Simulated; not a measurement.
# AlN: photoexcited carriers and the lattice, part 2 of 3

Aim: how do the phonons, stress and gap of AlN respond when electrons are lifted over the gap? The cell was relaxed beforehand at this level; its volume lies 4.2 % under that of the starting entry.

DFT LDA, scalar-relativistic, plane waves, PAW.

So far, gap on the ground-state mesh (eV): step 2 (tighter thresholds) 4.71. The relaxed cell has a = 4.011 Å (conventional setting).

## 4. Phonons, excited electrons 0 e/cell

Small displacements give forces, and their differences give the force constants; the supercell sets the range that they can have.

Contents of input.yaml:

```yaml
crystal:
  lattice:
    - [0.0, 2.0054623695, 2.0054623695]
    - [2.0054623695, 0.0, 2.0054623695]
    - [2.0054623695, 2.0054623695, 0.0]
  atoms:
    - { symbol: Al, position: [0.5, 0.5, 0.5] }
    - { symbol: "N", position: [0.0, 0.0, 0.0] }
kpoints:
  mp_grid: { grid: [14, 14, 14] }
hamiltonian:
  xc: lda
scf:
  occupations: { method: fermi_dirac, width: 0.05 }
  n_extra_bands: 8
output:
  eigenvalues: true
phonons:
  method: fd
  supercell: [2, 2, 2]
  temperatures: { t_max: 1000, t_step: 50 }
  qpath:
    path:
      - [[0.0, 0.0, 0.0], [0.5, 0.0, 0.5], [0.625, 0.25, 0.625]]
      - [[0.375, 0.375, 0.75], [0.0, 0.0, 0.0], [0.5, 0.5, 0.5], [0.5, 0.25, 0.75], [0.5, 0.0, 0.5]]
    npoints: 10
```

The run is started by

```sh
> dft run input.yaml --threads 4 --pin off --max-ram 8192MiB --backend cpu --events-out ev --progress --plain --runs-dir out
```

Numbers of over 12 decimals in the logs are rounded to 6 here.

Log:

```text
[...]
Crystal: 16 atoms, lattice volume = 129.052 Å³
Basis set: ecut = 420 eV, 2565 PW (Γ)
Bands: 96, of which v1, the nominal top of the filled ones, is band 32 counted from 1 (31 counted from 0)
Symmetry: 384 space group operations
k-points: 20 of 343
[...]
SCF iter   1: F=—  HF=-7117.302317 eV  |F-HF|=—  |Δ(HF+E_count)|=         —  Δρ=1.39e-7  dr2=7.45e-12  ethr=1.00e-12  ⟨swp⟩=3.0  Hψ=4048  notcnv=0  defer=125
[...]
SCF iter   2: F=-7117.302317 eV  HF=-7117.302317 eV  |F-HF|=0.00e0  |Δ(HF+E_count)|=  3.64e-12  Δρ=6.83e-8  dr2=1.58e-12  ethr=1.00e-12  ⟨swp⟩=10.7  Hψ=6365  notcnv=0
SCF 1 converged in 2 iterations: F = -7117.302317 eV  dr2 = 1.58e-12
[...]
Crystal: 2 atoms, lattice volume = 16.131 Å³
Basis set: ecut = 420 eV, 331 PW (Γ), exchange–correlation on 40×40×40 points (8 copies of the dense FFT grid, shifted against one another)
Bands: 12, of which v1, the nominal top of the filled ones, is band 4 counted from 1 (3 counted from 0)
Symmetry: 48 space group operations
k-points: 104 of 2744
[...]
SCF iter   6: F=-889.662791 eV  HF=-889.662791 eV  |F-HF|=0.00e0  |Δ(HF+E_count)|=  2.27e-13  Δρ=2.01e-10  dr2=1.46e-18  ethr=1.00e-12  ⟨swp⟩=1.3  Hψ=3321  notcnv=0
SCF 2 converged in 6 iterations: F = -889.662791 eV  dr2 = 1.46e-18
[...]
k-points: 244 of 2744 (irreducible under 8 space group operations, time reversal used)
[...]
SCF iter   3: F=-889.662791 eV  HF=-889.662791 eV  |F-HF|=2.27e-13  |Δ(HF+E_count)|=  1.14e-13  Δρ=1.33e-8  dr2=1.22e-14  ethr=1.00e-12  ⟨swp⟩=1.0  Hψ=6257  notcnv=0
SCF 3 converged in 3 iterations: F = -889.662791 eV  dr2 = 1.22e-14
NSCF: frozen V_eff on 2 k-points
DFPT response loops at Γ: preconditioner auto → none (the input reference at scf.mixing.eps_inf says where Resta's filter doesn't serve); β = 0.50; Broyden in place of MSR1
Symmetry: 8 space group operations
k-points: 40 of 343 (time reversal used)
[...]
SCF iter   6: F=-7117.302263 eV  HF=-7117.302263 eV  |F-HF|=9.09e-13  |Δ(HF+E_count)|=  1.82e-12  Δρ=1.22e-8  dr2=2.14e-13  ethr=1.00e-12  ⟨swp⟩=4.5  Hψ=7986  notcnv=0
SCF 4 converged in 6 iterations: F = -7117.302263 eV  dr2 = 2.14e-13
[...]
SCF iter   6: F=-7117.302261 eV  HF=-7117.302261 eV  |F-HF|=9.09e-13  |Δ(HF+E_count)|=  3.27e-11  Δρ=3.28e-8  dr2=7.06e-13  ethr=1.00e-12  ⟨swp⟩=4.5  Hψ=9840  notcnv=0
SCF 5 converged in 6 iterations: F = -7117.302261 eV  dr2 = 7.06e-13
[...]
SCF converged after 2 iterations
Free energy (F): -7117.302317 eV
[...]
Internal energy: -7117.302317 eV  (E = F + TS)
E sigma→0 (E₀):  -7117.302317 eV
Fermi energy:    13.667874 eV
[...]
--- Band table (eV; the first three rows and the last of 20) ---
  k-point 0: bands = [... 28 lower, 10.1520, 11.2831, 11.2831, 11.2831, 15.9908, 15.9908, 15.9908, 16.4345, ... 60 higher]
  k-point 1: bands = [... 28 lower, 10.1997, 10.7395, 11.2155, 11.2155, 16.2525, 16.2525, 16.2525, 16.9154, ... 60 higher]
  k-point 2: bands = [... 28 lower, 10.3362, 10.3362, 11.0347, 11.0347, 16.7499, 16.7499, 16.7499, 17.8782, ... 60 higher]
  k-point 19: bands = [... 28 lower, 9.6821, 9.9522, 9.9522, 10.5057, 18.5550, 19.3515, 19.3515, 19.3667, ... 60 higher]
--- Phonons: 2 displaced members + reference (amplitude 0.0025 Å, Σ member SCF iterations 12) ---
  symmetry images taken by strict's conditions (phonons.symmetry_images: auto; settled by no image being taken that strict refuses); asymmetry of the core-correction force 5.0e-15 eV/Å at the most on a site, 3.4e-14 eV/Å summed over every site of the supercell
  ASR residual: 8.658e-5 → 0.000e0 eV/Å²; symmetrization residual: 3.029e-5 eV/Å²
  largest component of a force at the reference: 5.5e-29 eV/Å
  ASR residual per site (eV/Å²): 8.66e-5 6.82e-5
  Γ frequencies (cm⁻¹): 0.00 0.00 0.00 477.17 477.17 477.17
  Unit cell's response to a homogeneous field, on a k mesh of 14×14×14: 1 representative field direction (Σ response iterations 6)
  ε∞ (high-frequency dielectric tensor):
        5.036795    -0.000000     0.000000
        0.000000     5.036795    -0.000000
        0.000000     0.000000     5.036795
  ε⁰ (static dielectric tensor): not given — the deck does not say what the cell's rigid motions are, and on a molecule in a box or a wire the rigid rotations would enter the sum over the modes at Γ. For a crystal or a slab, whose only rigid motions are the translations, set phonons.rigid_motions: translations.
  Born effective charges Z* (e; rows j = field, columns β = displacement):
    site 0:
         2.95451    0.00000    0.00000
        -0.00000    2.95451   -0.00000
        -0.00000    0.00000    2.95451
    site 1:
        -2.95451   -0.00000   -0.00000
         0.00000   -2.95451    0.00000
         0.00000   -0.00000   -2.95451
  Z* charge neutrality: 3.197e-8 e pre-enforcement
  k-mesh period / interband length: 39.7 Å / 1.65 Å = 24.05 at k = (0.0000, -0.5000, -0.5000), direct gap 7.577 eV — 14 or more, which is no proof of convergence
  optical modes at Γ without the LO–TO term, one row a degenerate level:
      ω (cm⁻¹)  modes    IR ((D/Å)²/amu)
        477.17      3            65.5248
  optical modes at Γ + LO–TO along q̂ = [1.0000, 0.0000, 0.0000]:
      ω (cm⁻¹)  modes    IR ((D/Å)²/amu)
        477.17      2            43.6832
        895.01      1            21.8416
  optical modes at Γ + LO–TO along q̂ = [0.0000, 1.0000, 0.0000]:
      ω (cm⁻¹)  modes    IR ((D/Å)²/amu)
        477.17      2            43.6832
        895.01      1            21.8416
  optical modes at Γ + LO–TO along q̂ = [0.0000, 0.0000, 1.0000]:
      ω (cm⁻¹)  modes    IR ((D/Å)²/amu)
        477.17      2            43.6832
        895.01      1            21.8416
  density of states and harmonic sums: on the 26×26×26 q-mesh, interpolated from the force constants of a 2×2×2 supercell (with the dipole–dipole term)
  largest difference from the sums on the solved wave vectors: F 2.31e-2 eV, S 5.65e-5 and C_V 3.13e-5 eV/K
  zero-point energy: 0.183638 eV/cell   skipped modes (ω ≤ 0): 3   left out of the sums: 2.84e-5 of the cell's modes: C_V's classical limit lies that fraction below 3 k_B per atom; for a crystal, a wire or a layer, F and S can be off by more, and a phonons.interpolated_qmesh denser along its periods is the remedy for the sampling
```

Run time: 11 s. Hardware: 4 threads of Intel Xeon 6975P-C (Granite Rapids), shared host; peak memory 0.95 GiB.

This step gave:

| Item | Value |
| --- | --- |
| free energy | -7117.3023 eV |
| supercell atoms | 16 |
| Γ frequencies | 0, 0, 0, 477.2, 477.2, 477.2 cm⁻¹ (negative: imaginary), no LO-TO term |
| ε static absent | rigid_motions_undeclared |
| lowest on path | 0 cm⁻¹ |
| zero point energy | 0.1836 eV/cell |
| point group | m-3m |
| unstable on mesh | no |
| share imaginary | 0 |
| highest frequency | 893.9 cm⁻¹ |
| mean frequency | 493.7 cm⁻¹ |
| Debye temperature moment2 | 964 K, from the second moment of the spectrum |
| log mean frequency | 465.9 cm⁻¹ |

LO-TO term included. Phonon branches along the path, in cm⁻¹:

```csv
point,branch 1,branch 2,branch 3,branch 4,branch 5,branch 6
Γ,0,0,0,477,477,895
halfway,276,276,418,523,523,789
X,334,334,476,581,581,731
halfway,327,379,473,572,596,716
U,308,462,472,548,631,677
jump to K,308,462,472,548,631,677
halfway,245,316,447,466,536,817
Γ,0,0,0,477,477,895
halfway,226,226,431,465,465,862
L,310,310,460,460,688,764
halfway,312,372,512,563,600,714
W,400,433,433,573,645,645
halfway,367,370,468,578,598,704
X,334,334,476,581,581,731
```

The phonon branches as a text plot (rows in cm⁻¹):

```
    876 |***                      ***********
    839 |   ***                  *           **
    802 |      *                *              *
    764 |       *              *                ****
    727 |        *******     **                     ***       ***
    690 |               *** *                    ***   **   **
    653 |                  *                    *   *    ***
    615 |               *** *                  *     ** *  ***
    578 |         *******    **               *       ** ********
    541 |      ***       ********                    * **
    503 |  ****   **       **  * ****        *      ***
    466 |**     **  ******** ************************    *  *****
    429 |      *        *   *   *           *            ***
    392 |              *     **  *                     *******
    354 |    **       *        *           *        *** *     ***
    317 |       ***********     * **            ********
    280 |   *  *           ***** *        *   **
    242 |    **                 *           **
    205 |  *                     ****      *
    168 |   *                     **     *
    131 |  *                        *     *
     93 | *                          *  **
     56 | *                          *  *
     19 |*                            **
         Γ           X  U|K            Γ         L        W     X
```

Tetrahedra on 26 26 26, mean over bins of 10 cm⁻¹. Phonon density of states against wavenumber; read off at these points:

wavenumber (cm⁻¹), phonon density of states (1/cm⁻¹/cell) and a bar:
```
        5     0.0000 
       35     0.0000 
       65     0.0001 
       95     0.0003 
      125     0.0005 #
      155     0.0009 #
      185     0.0014 ##
      215     0.0022 ###
      255     0.0044 #####
      285     0.0104 #############
      305     0.0239 ##############################
      315     0.0173 ######################
      345     0.0110 ##############
      375     0.0081 ##########
      405     0.0065 ########
      435     0.0043 #####
      465     0.0162 ####################
      485     0.0235 #############################
      495     0.0208 ##########################
      525     0.0155 ###################
      555     0.0217 ###########################
      585     0.0109 ##############
      615     0.0075 #########
      645     0.0019 ##
      685     0.0054 #######
      715     0.0079 ##########
      725     0.0087 ###########
      745     0.0059 #######
      775     0.0044 ######
      805     0.0034 ####
      835     0.0027 ###
      865     0.0019 ##
      895     0.0002
```

The highest branch reaches 895 cm⁻¹ on this path, at Γ. No branch goes imaginary on this path.

## 5. Self-consistent run, excited carriers

input.yaml, the sections that differ from step 4:

```yaml
scf:
  occupations: { method: fermi_dirac, width: 0.05, conduction_electrons: 0.02 }
  n_extra_bands: 8
output:
  forces: true
  stress: true
  eigenvalues: true
  populations: true
# crystal, kpoints, hamiltonian: as in step 4
# phonons: removed
```

Log:

```text
[...]
Crystal: 2 atoms, lattice volume = 16.131 Å³
Basis set: ecut = 420 eV, 331 PW (Γ)
Bands: 13, of which v1, the nominal top of the filled ones, is band 4 counted from 1 (3 counted from 0)
Symmetry: 48 space group operations
[...]
k-points: 104 of 2744
[...]
k-point 1: bands = [-6.2457, 10.7089, 11.1831, 11.1831, 17.7048, 22.7986, 23.4990, 23.4990, ... 5 higher]
  k-point 2: bands = [-5.9251, 9.3943, 11.0029, 11.0029, 18.3005, 22.0992, 23.8491, 23.8491, ... 5 higher]
  k-point 103: bands = [-1.7315, 4.9784, 5.9036, 7.3096, 19.1968, 20.9599, 22.9557, 23.9969, ... 5 higher]
--- Löwdin populations: 2 sites ---
  site symbol       q [e]
     0     Al      1.9367
     1      N      5.9841
  spilling = 0.009902 (of n_electrons = 8.000000)
[key lines of the parts left out:]
SCF converged after 6 iterations
Free energy (F): -889.563502 eV
Fermi energy:    13.738090 (holes 11.144376, electrons 16.331805) eV
P = ⅓ Tr σ = 1.7522 GPa (17.522 kbar)
```

It took 0.44 s on 4 threads; peak memory 0.29 GiB; 1.1 s of CPU time.

## 6. Phonons, excited electrons 0.02 e/cell

input.yaml, the sections that differ from step 5:

```yaml
output:
  eigenvalues: true
phonons:
  method: fd
  supercell: [2, 2, 2]
  temperatures: { t_max: 1000, t_step: 50 }
  qpath:
    path:
      - [[0.0, 0.0, 0.0], [0.5, 0.0, 0.5], [0.625, 0.25, 0.625]]
      - [[0.375, 0.375, 0.75], [0.0, 0.0, 0.0], [0.5, 0.5, 0.5], [0.5, 0.25, 0.75], [0.5, 0.0, 0.5]]
    npoints: 10
# crystal, kpoints, hamiltonian, scf: as in step 5
```

Log:

```text
[...]
Crystal: 2 atoms, lattice volume = 16.131 Å³
Basis set: ecut = 420 eV, 331 PW (Γ)
Bands: 13, of which v1, the nominal top of the filled ones, is band 4 counted from 1 (3 counted from 0)
Symmetry: 48 space group operations
k-points: 104 of 2744
[...]
SCF iter   1: F=—  HF=-890.605907 eV  |F-HF|=—  |Δ(HF+E_count)|=         —  Δρ=1.29e-1  dr2=2.97e0  ethr=3.10e-3  ⟨swp⟩=4.7  Hψ=7582  notcnv=0  defer=24
[...]
k-point 2: bands = [-5.9251, -3.9498, -2.8231, -2.8231, -2.8231, -2.2055, -2.2055, -2.2055, ... 96 higher]
  k-point 19: bands = [-4.5913, -4.3728, -4.3728, -3.7639, -2.5196, -2.1779, -2.1010, -2.1010, ... 96 higher]
[...]
ASR residual: 4.369e-4 → 0.000e0 eV/Å²; symmetrization residual: 1.698e-4 eV/Å²
  largest component of a force at the reference: 9.4e-30 eV/Å
  ASR residual per site (eV/Å²): 2.21e-5 4.37e-4
  Γ frequencies (cm⁻¹): 0.00 0.00 0.00 474.73 474.73 474.73
[...]
[key lines of the parts left out:]
SCF converged after 2 iterations
Free energy (F): -7116.508013 eV
Fermi energy:    13.738074 (holes 11.144342, electrons 16.331807) eV
```

Elapsed: 8.6 s, on 4 threads; peak memory 0.96 GiB; 32 s of CPU time.

## 7. Self-consistent run, excited carriers

input.yaml, the sections that differ from step 6:

```yaml
scf:
  occupations: { method: fermi_dirac, width: 0.05, conduction_electrons: 0.08 }
  n_extra_bands: 8
output:
  forces: true
  stress: true
  eigenvalues: true
  populations: true
# crystal, kpoints, hamiltonian: as in step 6
# phonons: removed
```

Log:

```text
[...]
Crystal: 2 atoms, lattice volume = 16.131 Å³
Basis set: ecut = 420 eV, 331 PW (Γ)
Bands: 13, of which v1, the nominal top of the filled ones, is band 4 counted from 1 (3 counted from 0)
Symmetry: 48 space group operations
[...]
k-points: 104 of 2744
[...]
k-point 1: bands = [-6.3012, 10.6172, 11.0862, 11.0862, 17.6463, 22.7951, 23.4984, 23.4984, ... 5 higher]
  k-point 2: bands = [-5.9819, 9.3140, 10.9078, 10.9078, 18.2446, 22.0818, 23.8470, 23.8470, ... 5 higher]
  k-point 103: bands = [-1.8219, 4.9336, 5.8546, 7.2558, 19.1728, 20.9221, 22.8991, 23.9924, ... 5 higher]
--- Löwdin populations: 2 sites ---
  site symbol       q [e]
     0     Al      1.9566
     1      N      5.9515
  spilling = 0.011493 (of n_electrons = 8.000000)
[key lines of the parts left out:]
SCF converged after 6 iterations
Free energy (F): -889.224139 eV
Fermi energy:    13.820257 (holes 10.826328, electrons 16.814187) eV
P = ⅓ Tr σ = 6.0157 GPa (60.157 kbar)
```

The job ended after 0.47 s (4 threads; peak memory 0.29 GiB; 1.2 s of CPU time).

## 8. Phonons, excited electrons 0.08 e/cell

input.yaml, the sections that differ from step 7:

```yaml
output:
  eigenvalues: true
phonons:
  method: fd
  supercell: [2, 2, 2]
  temperatures: { t_max: 1000, t_step: 50 }
  qpath:
    path:
      - [[0.0, 0.0, 0.0], [0.5, 0.0, 0.5], [0.625, 0.25, 0.625]]
      - [[0.375, 0.375, 0.75], [0.0, 0.0, 0.0], [0.5, 0.5, 0.5], [0.5, 0.25, 0.75], [0.5, 0.0, 0.5]]
    npoints: 10
# crystal, kpoints, hamiltonian, scf: as in step 7
```

Log:

```text
[...]
Crystal: 2 atoms, lattice volume = 16.131 Å³
Basis set: ecut = 420 eV, 331 PW (Γ)
Bands: 13, of which v1, the nominal top of the filled ones, is band 4 counted from 1 (3 counted from 0)
Symmetry: 48 space group operations
k-points: 104 of 2744
[...]
SCF iter   1: F=—  HF=-890.160959 eV  |F-HF|=—  |Δ(HF+E_count)|=         —  Δρ=1.22e-1  dr2=2.67e0  ethr=3.10e-3  ⟨swp⟩=4.7  Hψ=7582  notcnv=0  defer=24
[...]
k-point 2: bands = [-5.9819, -4.0174, -2.9014, -2.9014, -2.9014, -2.2892, -2.2892, -2.2892, ... 96 higher]
  k-point 19: bands = [-4.6544, -4.4372, -4.4372, -3.8324, -2.5997, -2.2625, -2.1865, -2.1865, ... 96 higher]
[...]
ASR residual: 1.683e-4 → 0.000e0 eV/Å²; symmetrization residual: 8.189e-5 eV/Å²
  largest component of a force at the reference: 4.2e-29 eV/Å
  ASR residual per site (eV/Å²): 6.05e-5 1.68e-4
  Γ frequencies (cm⁻¹): 0.00 0.00 0.00 468.94 468.94 468.94
[...]
[key lines of the parts left out:]
SCF converged after 2 iterations
Free energy (F): -7113.793110 eV
Fermi energy:    13.820239 (holes 10.826287, electrons 16.814190) eV
```

Run time: 10 s. Hardware: 4 threads; peak memory 0.95 GiB.

[end of part 2 of 3]

[Launcher and loader lines and one remark on files are left out of these logs.]

[Logs are printed without paths, hosts, clocks, repeated set-up lines and the standing remarks that a program may print on its own settings, such as how far it seeks lower states.]

[Hosts, paths, dates, database ids (printed as entryN), source tags and the programs' standing remarks are cut or masked in the printed files.]
